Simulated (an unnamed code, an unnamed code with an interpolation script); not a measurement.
# From a coarse GW mesh to bands everywhere: Cs2GeF6 (Fm-3m), part 2 of 3

Wanted: quasiparticle gap and band widths of Cs2GeF6 (Fm-3m) over the whole zone.

unnamed code; LDA, Wannier functions and G0W0, plane waves, PAW. Known limits of the many-body steps: not at the basis limit; no spin-orbit coupling.

So far. Step 2 (LDA bands): The gap is direct, at Γ.

The database entry behind the starting cell is an old determination (1927), so it need not match the best structure at ambient conditions.

## 3. Wannier functions (Cs:6s Cs:5p F:2p Ge:4s) on 8×8×8

Localised functions give a small Hamiltonian that interpolates between mesh points at no cost.

This step: maximally localised Wannier functions, LDA, plane waves, PAW; PAW set soft_1.

Contents of input.yaml:

```yaml
crystal:
  lattice:
    - [0.0, 4.495, 4.495]
    - [4.495, 0.0, 4.495]
    - [4.495, 4.495, 0.0]
  atoms:
    - { symbol: Cs, position: [0.25, 0.25, 0.25] }
    - { symbol: Cs, position: [0.75, 0.75, 0.75] }
    - { symbol: Ge, position: [0.0, 0.0, 0.0] }
    - { symbol: F, position: [0.8, 0.2, 0.2] }
    - { symbol: F, position: [0.2, 0.8, 0.2] }
    - { symbol: F, position: [0.2, 0.8, 0.8] }
    - { symbol: F, position: [0.8, 0.2, 0.8] }
    - { symbol: F, position: [0.2, 0.2, 0.8] }
    - { symbol: F, position: [0.8, 0.8, 0.2] }
kpoints:
  mp_grid: { grid: [4, 4, 4] }
hamiltonian:
  xc: lda
  pseudopotentials: { kind: paw, paw: { folder: soft_1 }, xc_functional: pbe }
scf:
  occupations: { method: fixed }
  n_extra_bands: 96
output:
  wannier:
    kmesh: [8, 8, 8]
    projections:
      - { species: Cs, l: s, shell: 6 }
      - { species: Cs, l: p, shell: 5 }
      - { species: F, l: p, shell: 2 }
      - { species: Ge, l: s, shell: 4 }
    minimise: true
    write_hr: true
    seedname: w
    conv_tol: 1.0e-06
    max_iter: 20000
    stability_check: false
    disentanglement:
      window: [-4.08, 15.14]
      frozen_window: [-4.08, 9.01]
      conv_tol: 1.0e-08
```

On the command line:

```
> dft run input.yaml --threads 2 --pin off --max-ram 92160MiB --backend cuda --events-out ev --progress --plain --runs-dir out --devices 1 --max-vram 13GiB
```

Numbers of over 12 decimals in the logs are rounded to 6 here.

What it wrote:

```text
[...]
GPUs: using 1 of 1 available (devices: 1).
[...]
GPU FFT provider: cuFFT
GPU libraries: cuBLAS 13.8.2, cuFFT 12.4.0, cuSOLVER 12.3.4
Crystal: 9 atoms, lattice volume = 181.643 Å³
Basis set: ecut = 420 eV, 3527 PW (Γ)
Bands: 133, of which v1, the nominal top of the filled ones, is band 37 counted from 1 (36 counted from 0)
Symmetry: 48 space group operations
[...]
k-points: 8 of 64
[...]
GPU buffer pool allocated for 91125 grid points (all kernels)
[...]
SCF iter   1: F=—  HF=-20003.638233 eV  |F-HF|=—  |Δ(HF+E_count)|=         —  Δρ=1.14e-1  dr2=1.91e1  ethr=3.10e-3  ⟨swp⟩=4.1  Hψ=3829  notcnv=0  defer=737
[...]
SCF iter   9: F=-19996.721431 eV  HF=-19996.721431 eV  |F-HF|=7.93e-9  |Δ(HF+E_count)|=   8.31e-7  Δρ=1.38e-6  dr2=2.90e-9  ethr=1.35e-10  ⟨swp⟩=14.5  Hψ=9553  notcnv=0
SCF 1 converged in 9 iterations: F = -19996.721431 eV  dr2 = 2.90e-9
[...]
NSCF: frozen V_eff on 8 k-points
the band table was solved once the SCF had ended and its energy, with any forces and stress, was formed, with the checks that follow a solve (3744 applications of the Hamiltonian). They found nothing against the state; the energy, forces and stress were not computed again (output.eigenvalues in the input reference)
[...]
the Wannier pass solved 32 of the 512 points of its mesh, and has the states at the others by symmetry: states obtained by the crystal's operations at points that were solved too leave a residual of 3.32e-13 eV (read by the count's bands and the next), within 5.56e-6 eV
SCF converged after 9 iterations
Free energy (F): -19996.721431 eV
[...]
Internal energy: -19996.721431 eV  (E = F + TS)
E sigma→0 (E₀):  -19996.721431 eV
Fermi energy:    0.392729 eV
[...]
--- Band table (eV; the first three rows and the last of 8) ---
  k-point 0: bands = [... 33 lower, -0.0794, 0.3927, 0.3927, 0.3927, 6.7056, 9.0616, 9.0616, 9.6668, ... 92 higher]
  k-point 1: bands = [... 33 lower, -0.0756, 0.3717, 0.3812, 0.3812, 7.2548, 9.4259, 9.4878, 9.4878, ... 92 higher]
  k-point 2: bands = [... 33 lower, -0.0480, 0.3495, 0.3656, 0.3656, 8.0292, 8.9996, 10.3190, 10.3190, ... 92 higher]
  k-point 7: bands = [... 33 lower, -0.1222, 0.3194, 0.3612, 0.3612, 8.3490, 9.5115, 9.7183, 9.7183, ... 92 higher]
Wannier search: line search 1 of at most 20000: gauge-dependent spread (as the search counts it) 6.3686477 Å², largest recent change 2.0e0 Å² against conv_tol 1.0e-6 Å², 0 stops escaped
[...]
```

It took 34 s on 1 × NVIDIA H100 80GB HBM3 (shared by 6 runs) with 2 threads of AMD EPYC 7R13 (Zen 3), shared host; peak memory 2.2 GiB.

Numbers from this step:

```
gauge-invariant spread     : 51.33 Å²
diagonal spread            : 0.01968 Å²
off-diagonal spread        : 3.591 Å²
total spread               : 54.94 Å²
least projectability       : 0.002478
localisation steps         : 184
disentanglement steps      : 181
r.m.s. interpolation error : 0.001074 eV
r.m.s. error near the gap  : 0.001357 eV
```

Near the gap the model misses directly solved bands by 1.4 meV r.m.s. and by 30 meV at most in the window tested. This tests the starting bands, not the corrections carried with them.

Wannier functions, by row:

| function | x (Å) | y (Å) | z (Å) | spread (Å²) | nearest atom | distance (Å) |
| --- | --- | --- | --- | --- | --- | --- |
| 1 | 2.248 | 2.248 | 2.248 | 8.232 | Cs1 | 0 |
| 2 | 6.743 | 6.743 | 6.743 | 8.232 | Cs2 | 0 |
| 3 | 2.247 | 2.248 | 2.247 | 1.479 | Cs1 | 0 |
| 4 | 2.247 | 2.248 | 2.248 | 1.479 | Cs1 | 0 |
| 5 | 2.247 | 2.247 | 2.248 | 1.479 | Cs1 | 0 |
| 6 | 6.742 | 6.743 | 6.742 | 1.479 | Cs2 | 0 |
| 7 | 6.742 | 6.743 | 6.743 | 1.479 | Cs2 | 0 |
| 8 | 6.742 | 6.742 | 6.743 | 1.479 | Cs2 | 0 |
| 9 | 1.766 | 4.495 | 4.495 | 0.591 | F4 | 0.032 |
| 10 | 1.464 | 4.495 | 4.495 | 1.495 | F4 | 0.334 |
| 11 | 1.766 | 4.495 | 4.495 | 0.591 | F4 | 0.032 |
| 12 | 4.495 | 1.766 | 4.495 | 0.591 | F5 | 0.032 |
| 13 | 4.495 | 1.766 | 4.495 | 0.591 | F5 | 0.032 |
| 14 | 4.495 | 1.464 | 4.495 | 1.495 | F5 | 0.334 |
| 15 | 7.224 | 4.495 | 4.495 | 0.591 | F6 | 0.032 |
| 16 | 7.526 | 4.495 | 4.495 | 1.495 | F6 | 0.334 |
| 17 | 7.224 | 4.495 | 4.495 | 0.591 | F6 | 0.032 |
| 18 | 4.495 | 7.224 | 4.495 | 0.591 | F7 | 0.032 |
| 19 | 4.495 | 7.224 | 4.495 | 0.591 | F7 | 0.032 |
| 20 | 4.495 | 7.526 | 4.495 | 1.495 | F7 | 0.334 |
| 21 | 4.495 | 4.495 | 1.464 | 1.495 | F8 | 0.334 |
| 22 | 4.495 | 4.495 | 1.766 | 0.591 | F8 | 0.032 |
| 23 | 4.495 | 4.495 | 1.766 | 0.591 | F8 | 0.032 |
| 24 | 4.495 | 4.495 | 7.526 | 1.495 | F9 | 0.334 |
| 25 | 4.495 | 4.495 | 7.224 | 0.591 | F9 | 0.032 |
| 26 | 4.495 | 4.495 | 7.224 | 0.591 | F9 | 0.032 |
| 27 | 0 | 0 | 0 | 13.54 | Ge3 | 0 |

Frozen up to 8.61 eV; above it the model need not follow the bands. Electronic bands along the path, in eV, zero at the valence-band top:

| point | band 34 | band 35 | band 36 | band 37 | band 38 | band 39 | band 40 | band 41 |
| --- | --- | --- | --- | --- | --- | --- | --- | --- |
| Γ | -0.47 | 0.00 | 0.00 | 0.00 | 6.31 | 9.66 | 12.44 | 14.01 |
| halfway | -0.46 | -0.03 | -0.03 | 0.00 | 7.02 | 9.56 | 10.34 | 11.57 |
| X | -0.43 | -0.06 | -0.06 | -0.01 | 7.93 | 9.19 | 10.01 | 10.25 |
| halfway | -0.43 | -0.06 | -0.06 | -0.01 | 7.94 | 9.29 | 10.11 | 10.37 |
| U | -0.45 | -0.06 | -0.06 | -0.02 | 7.92 | 9.61 | 10.13 | 10.63 |
| jump to K | -0.45 | -0.06 | -0.06 | -0.02 | 7.92 | 9.61 | 10.13 | 10.63 |
| halfway | -0.49 | -0.02 | -0.02 | -0.02 | 7.08 | 9.70 | 10.78 | 11.58 |
| Γ | -0.47 | 0.00 | 0.00 | 0.00 | 6.31 | 9.66 | 12.44 | 14.01 |
| halfway | -0.47 | -0.02 | -0.01 | -0.01 | 6.86 | 9.69 | 10.96 | 12.07 |
| L | -0.44 | -0.04 | -0.03 | -0.03 | 7.64 | 8.61 | 10.55 | 11.32 |
| halfway | -0.47 | -0.05 | -0.03 | -0.03 | 7.78 | 9.80 | 10.26 | 10.82 |
| W | -0.52 | -0.07 | -0.03 | -0.03 | 7.96 | 9.86 | 9.86 | 10.69 |
| halfway | -0.46 | -0.07 | -0.05 | -0.01 | 7.94 | 9.39 | 10.15 | 10.46 |
| X | -0.43 | -0.06 | -0.06 | -0.01 | 7.93 | 9.19 | 10.01 | 10.25 |

The same for Kohn-Sham, solved directly:

| point | band 34 | band 35 | band 36 | band 37 | band 38 | band 39 | band 40 | band 41 |
| --- | --- | --- | --- | --- | --- | --- | --- | --- |
| Γ | -0.47 | 0.00 | 0.00 | 0.00 | 6.31 | 8.67 | 8.67 | 9.27 |
| X | -0.43 | -0.06 | -0.06 | -0.01 | 7.93 | 8.89 | 8.95 | 9.30 |
| U | -0.45 | -0.06 | -0.06 | -0.02 | 7.92 | 9.03 | 9.26 | 9.48 |
| K | -0.45 | -0.06 | -0.06 | -0.02 | 7.92 | 9.03 | 9.26 | 9.48 |
| Γ | -0.47 | 0.00 | 0.00 | 0.00 | 6.31 | 8.67 | 8.67 | 9.27 |
| L | -0.44 | -0.04 | -0.03 | -0.03 | 7.64 | 8.61 | 9.93 | 9.93 |
| W | -0.51 | -0.07 | -0.03 | -0.03 | 7.96 | 9.12 | 9.33 | 9.33 |
| X | -0.43 | -0.06 | -0.06 | -0.01 | 7.93 | 8.89 | 8.95 | 9.30 |

## 4. G0W0 at every point of the mesh: 4×4×4 mesh, 757 empty bands, screening to 150 eV, PAW set soft_1 files

G0W0 replaces the xc potential by the self-energy, built once from these orbitals. Only a window of levels is corrected, while the sums run over the empty bands that the input names.

This step: G0W0 on LDA, plane waves, PAW; PAW set soft_1.

input.yaml, the sections that differ from step 3:

```yaml
scf:
  occupations: { method: fixed }
gw:
  n_empty_bands: 757
  ecut_chi: 150.0
  qp_bands: [v23, c2]
  screening: { model: contour_deformation }
# crystal, kpoints, hamiltonian: as in step 3
# output: removed
```

What it wrote:

```text
GPUs: using 1 of 1 available (devices: 1).
[...]
GPU FFT provider: cuFFT
GPU libraries: cuBLAS 13.8.2, cuFFT 12.4.0, cuSOLVER 12.3.4
Crystal: 9 atoms, lattice volume = 181.643 Å³
Basis set: ecut = 420 eV, 3527 PW (Γ)
Bands: 46, of which v1, the nominal top of the filled ones, is band 37 counted from 1 (36 counted from 0)
Symmetry: 48 space group operations
[...]
k-points: 8 of 64
[...]
GPU buffer pool allocated for 91125 grid points (all kernels)
[...]
SCF iter   1: F=—  HF=-20003.640563 eV  |F-HF|=—  |Δ(HF+E_count)|=         —  Δρ=1.14e-1  dr2=1.90e1  ethr=3.10e-3  ⟨swp⟩=5.0  Hψ=1393  notcnv=0  defer=40
[...]
SCF iter  10: F=-19996.721431 eV  HF=-19996.721431 eV  |F-HF|=3.07e-9  |Δ(HF+E_count)|=   2.05e-7  Δρ=9.07e-7  dr2=1.24e-9  ethr=1.35e-10  ⟨swp⟩=12.9  Hψ=1748  notcnv=0
SCF 1 converged in 10 iterations: F = -19996.721431 eV  dr2 = 1.24e-9
[...]
G₀W₀ screening: q 1/8
[... further progress lines ...]
[...]
SCF converged after 10 iterations
Free energy (F): -19996.721431 eV
[...]
Internal energy: -19996.721431 eV  (E = F + TS)
E sigma→0 (E₀):  -19996.721431 eV
Fermi energy:    0.392721 eV
[...]
--- Band table (eV; the first three rows and the last of 8) ---
  k-point 0: bands = [... 33 lower, -0.0794, 0.3927, 0.3927, 0.3927, 6.7056, 9.0616, 9.0616, 9.6668, ... 5 higher]
  k-point 1: bands = [... 33 lower, -0.0756, 0.3716, 0.3812, 0.3812, 7.2548, 9.4259, 9.4877, 9.4877, ... 5 higher]
  k-point 2: bands = [... 33 lower, -0.0480, 0.3495, 0.3656, 0.3656, 8.0292, 8.9997, 10.3190, 10.3190, ... 5 higher]
  k-point 7: bands = [... 33 lower, -0.1222, 0.3194, 0.3612, 0.3612, 8.3490, 9.5115, 9.7183, 9.7183, ... 5 higher]
--- G₀W₀: contour deformation, 6 samples at zero and on the imaginary axis and 3 off it, 64 q-points, 757 empty bands' worth ---
  eigenvalues of the whole cell's RPA ε∞ on this k-mesh (on a slab, of 1 + 4πα/V) = 2.0228, 2.0228, 2.0228; static W/v taken at q = 0 is 0.494360
  bands read: the sum over 794 bands ends inside a degenerate multiplet in 1 slot, whose members it reads at an even weight; the widest, k=6: bands 794 to 795 (counted from 1) at 1/2 each
    ik  band        ε_KS         Σx   Σc(E_QP)       V_xc       Z   E_QP_lin       E_QP  E_QP is
     0    15     -3.9297   -21.9487     2.8149   -16.6139  0.8282    -6.5248    -6.4496  root
     0    16     -3.9297   -21.9487     2.8149   -16.6139  0.8282    -6.5248    -6.4496  root
     0    17     -3.9297   -21.9487     2.8149   -16.6139  0.8282    -6.5248    -6.4496  root
     0    18     -3.6543   -23.8824     3.4244   -18.0276  0.8142    -6.1608    -6.0846  root
     0    19     -3.6543   -23.8824     3.4244   -18.0276  0.8142    -6.1608    -6.0846  root
     0    20     -3.6543   -23.8824     3.4244   -18.0276  0.8142    -6.1608    -6.0846  root
     0    21     -2.4966   -27.1939     4.0450   -20.9164  0.8046    -4.7857    -4.7290  root
     0    22     -2.4966   -27.1939     4.0450   -20.9164  0.8046    -4.7857    -4.7290  root
     0    23     -2.4966   -27.1939     4.0450   -20.9164  0.8046    -4.7857    -4.7290  root
     0    24     -0.7564   -29.3943     4.8475   -22.3052  0.7975    -3.0549    -2.9980  root
     0    25     -0.7564   -29.3943     4.8475   -22.3052  0.7975    -3.0549    -2.9980  root
     0    26     -0.7564   -29.3943     4.8475   -22.3052  0.7975    -3.0549    -2.9980  root
     0    27     -0.5587   -31.6068     4.9639   -24.5944  0.7952    -2.6493    -2.6073  root
     0    28     -0.5587   -31.6068     4.9639   -24.5944  0.7952    -2.6493    -2.6073  root
[...]
7    35      0.3194   -31.6147     5.6141   -23.7960  0.7897    -1.9382    -1.8852  root
     7    36      0.3612   -31.8112     5.6428   -23.9705  0.7893    -1.8891    -1.8366  root
     7    37      0.3612   -31.8112     5.6428   -23.9705  0.7893    -1.8891    -1.8366  root
     7    38      8.3490   -16.0730    -3.5215   -22.3049  0.8414    11.1030    11.0593  root
     7    39      9.5115    -4.6214    -2.8581    -8.9249  0.8870    10.9682    10.9569  root
```

It took 59 s on 1 × NVIDIA H100 80GB HBM3 (shared by 6 runs) with 2 threads; peak memory 2.1 GiB.

This step gave:

| Quantity | Value |
| --- | --- |
| bands summed | 794 |
| RPA ε∞ on this mesh (eigenvalues) | 2.023, 2.023, 2.023 |
| plane waves in the screening matrix | 749 |
| q-points in the mesh | 64 |
| G0W0 gap on the mesh | 10.35 eV |
| k of the valence top | 0, 0, 0 |
| k of the conduction bottom | 0, 0, 0 |
| starting gap on the mesh | 6.313 eV |
| Z at the valence top | 0.7883 |
| Z at the conduction bottom | 0.8779 |
| least direct G0W0 gap on the computed points | 10.35 eV |

The gap on the mesh goes from 6.31 eV to 10.35 eV, a correction of +4.04 eV. Between the two edge states, bare exchange in place of the xc potential would open the gap by 12.80 eV, and correlation takes back 8.76 eV.

## 5. Interpolating the corrections

A script adds the corrections, carried to the Wannier functions and back, to the LDA levels, along the path and on a 9×9×9 mesh.

* G0W0 gap over the zone: 10.35 eV
* valence top at: Γ
* conduction bottom at: Γ
* starting gap over the zone: 6.313 eV
* least direct G0W0 gap: 10.35 eV
* G0W0 gap on the mesh: 10.35 eV
* valence width, start: 4.322 eV
* valence width, G0W0: 4.646 eV
* gap by a rigid shift: 10.35 eV

Levels solved directly plus the interpolated quasiparticle correction. Limits: finite bands, cutoff and mesh; no spin-orbit coupling. Quasiparticle bands along the path, in eV, zero at the valence-band top of each set:

| point | band 34 | band 35 | band 36 | band 37 | band 38 |
| --- | --- | --- | --- | --- | --- |
| Γ | -0.42 | 0.00 | 0.00 | 0.00 | 10.35 |
| halfway | -0.43 | -0.03 | -0.03 | 0.00 | 11.27 |
| X | -0.40 | -0.07 | -0.07 | -0.01 | 12.81 |
| halfway | -0.40 | -0.07 | -0.07 | -0.01 | 12.81 |
| U | -0.42 | -0.06 | -0.06 | -0.02 | 12.74 |
| jump to K | -0.42 | -0.06 | -0.06 | -0.02 | 12.74 |
| halfway | -0.45 | -0.03 | -0.02 | -0.02 | 11.39 |
| Γ | -0.42 | 0.00 | 0.00 | 0.00 | 10.35 |
| halfway | -0.43 | -0.02 | -0.01 | -0.01 | 11.06 |
| L | -0.40 | -0.05 | -0.03 | -0.03 | 12.29 |
| halfway | -0.44 | -0.06 | -0.03 | -0.03 | 12.48 |
| W | -0.47 | -0.08 | -0.03 | -0.03 | 12.86 |
| halfway | -0.43 | -0.08 | -0.06 | -0.01 | 12.83 |
| X | -0.40 | -0.07 | -0.07 | -0.01 | 12.81 |

The same for LDA:

| point | band 34 | band 35 | band 36 | band 37 | band 38 |
| --- | --- | --- | --- | --- | --- |
| Γ | -0.47 | 0.00 | 0.00 | 0.00 | 6.31 |
| X | -0.43 | -0.06 | -0.06 | -0.01 | 7.93 |
| U | -0.45 | -0.06 | -0.06 | -0.02 | 7.92 |
| K | -0.45 | -0.06 | -0.06 | -0.02 | 7.92 |
| Γ | -0.47 | 0.00 | 0.00 | 0.00 | 6.31 |
| L | -0.44 | -0.04 | -0.03 | -0.03 | 7.64 |
| W | -0.51 | -0.07 | -0.03 | -0.03 | 7.96 |
| X | -0.43 | -0.06 | -0.06 | -0.01 | 7.93 |

Minima of the lowest conduction band, from levels solved directly at the displaced points, plus the interpolated correction; masses are left empty at degenerate points, on flat bands and where the interpolated correction rules the curvature; G0W0 masses are rough. Conduction valleys, by row:

| point | k (reciprocal lattice) | valleys in the zone | G0W0 level above the valence top (eV) | LDA level above the valence top (eV) | G0W0 principal masses (m_e) | LDA principal masses (m_e) |
| --- | --- | --- | --- | --- | --- | --- |
| Γ | 0.000 0.000 0.000 | 1 | 10.35 | 6.313 | 0.589 0.589 0.589 | 0.559 0.559 0.559 |

Second differences of levels solved directly at the displaced points, plus the interpolated correction, at the quasiparticle band edges; no spin-orbit coupling; left empty where the band is flat or the interpolated correction rules the curvature. Effective masses, by row:

| carrier | point | Cartesian direction | band | LDA mass (m_e) | G0W0 mass (m_e) |
| --- | --- | --- | --- | --- | --- |
| hole | Γ | 111 | 35 | 14.07 | 12.83 |
| electron | Γ | 100 | 38 | 0.558 | 0.59 |
| electron | Γ | 010 | 38 | 0.558 | 0.59 |
| electron | Γ | 001 | 38 | 0.558 | 0.59 |
| electron | Γ | 110 | 38 | 0.558 | 0.59 |
| electron | Γ | 111 | 38 | 0.558 | 0.59 |

The density of states has structure finer than the step of the table below, so its rows give means over 1 eV, whole bins alone (the curve runs from -6 to 12.6 eV). Peaks (eV: height): G0W0 -4.2: 20.1, -3.2: 15.4, -1.6: 10.1, -0.8: 35.4, 0.0: 21.1; LDA -4.0: 22.8, -3.2: 15.3, -1.5: 10.8, -0.7: 29.5, 0.0: 21.3, 9.7: 4.59.

Wannier model on a dense mesh, Gaussian width 0.15 eV. Limits: finite bands, cutoff and mesh; no spin-orbit coupling. Density of states against energy, zero at the valence-band top of each set; means over each step; values in states/eV/cell:

| energy (eV) | G0W0 | LDA |
| --- | --- | --- |
| -5 | 0.968 | 0.00887 |
| -4 | 11.2 | 11.7 |
| -3 | 5.86 | 6.30 |
| -2 | 4.63 | 3.78 |
| -1 | 14.6 | 15.7 |
| 0 | 8.81 | 8.49 |
| 1 | 0 | 0 |
| 2 | 0 | 0 |
| 3 | 0 | 0 |
| 4 | 0 | 0 |
| 5 | 0 | 0 |
| 6 | 0 | 0.0348 |
| 7 | 0 | 0.740 |
| 8 | 0 | 1.22 |
| 9 | 0 | 0.427 |
| 10 | 0.0237 | 2.94 |
| 11 | 0.349 | 2.23 |
| 12 | 1.03 | 0.331 |

Corrections by starting level (eV, on the run's own energy scale, so only their differences matter):

| start | correction |
| --- | --- |
| -4.32 | −2.52 |
| -4.05 | −2.43 |
| -3.92 | −2.47 |
| -3.76 | −2.45 |
| -3.27 | −2.22 |
| -3.03 | −2.24 |
| -1.62 | −2.30 |
| -1.15 | −2.24 |
| -0.97 | −2.06 |
| -0.75 | −2.24 |
| -0.69 | −2.24 |
| -0.58 | −2.16 |
| -0.43 | −2.16 |
| -0.03 | −2.20 |
| 0.00 | −2.20 |
| 7.02 | +2.06 |
| 9.03 | +1.88 |

(Part 2 of 3 ends here.)

[Paths, hosts, dates, memory and timing lines, banners, echoed tables and standing remarks are left out of the program output.]

[Logs are printed without paths, hosts, clocks, repeated set-up lines and the standing remarks that a program may print on its own settings, such as how far it seeks lower states.]

[Runs of the session that timed out or met a known fault of the program may be left out.]

[Hosts, paths, dates, database ids (printed as entryN), source tags and the programs' standing remarks are cut or masked in the printed files.]
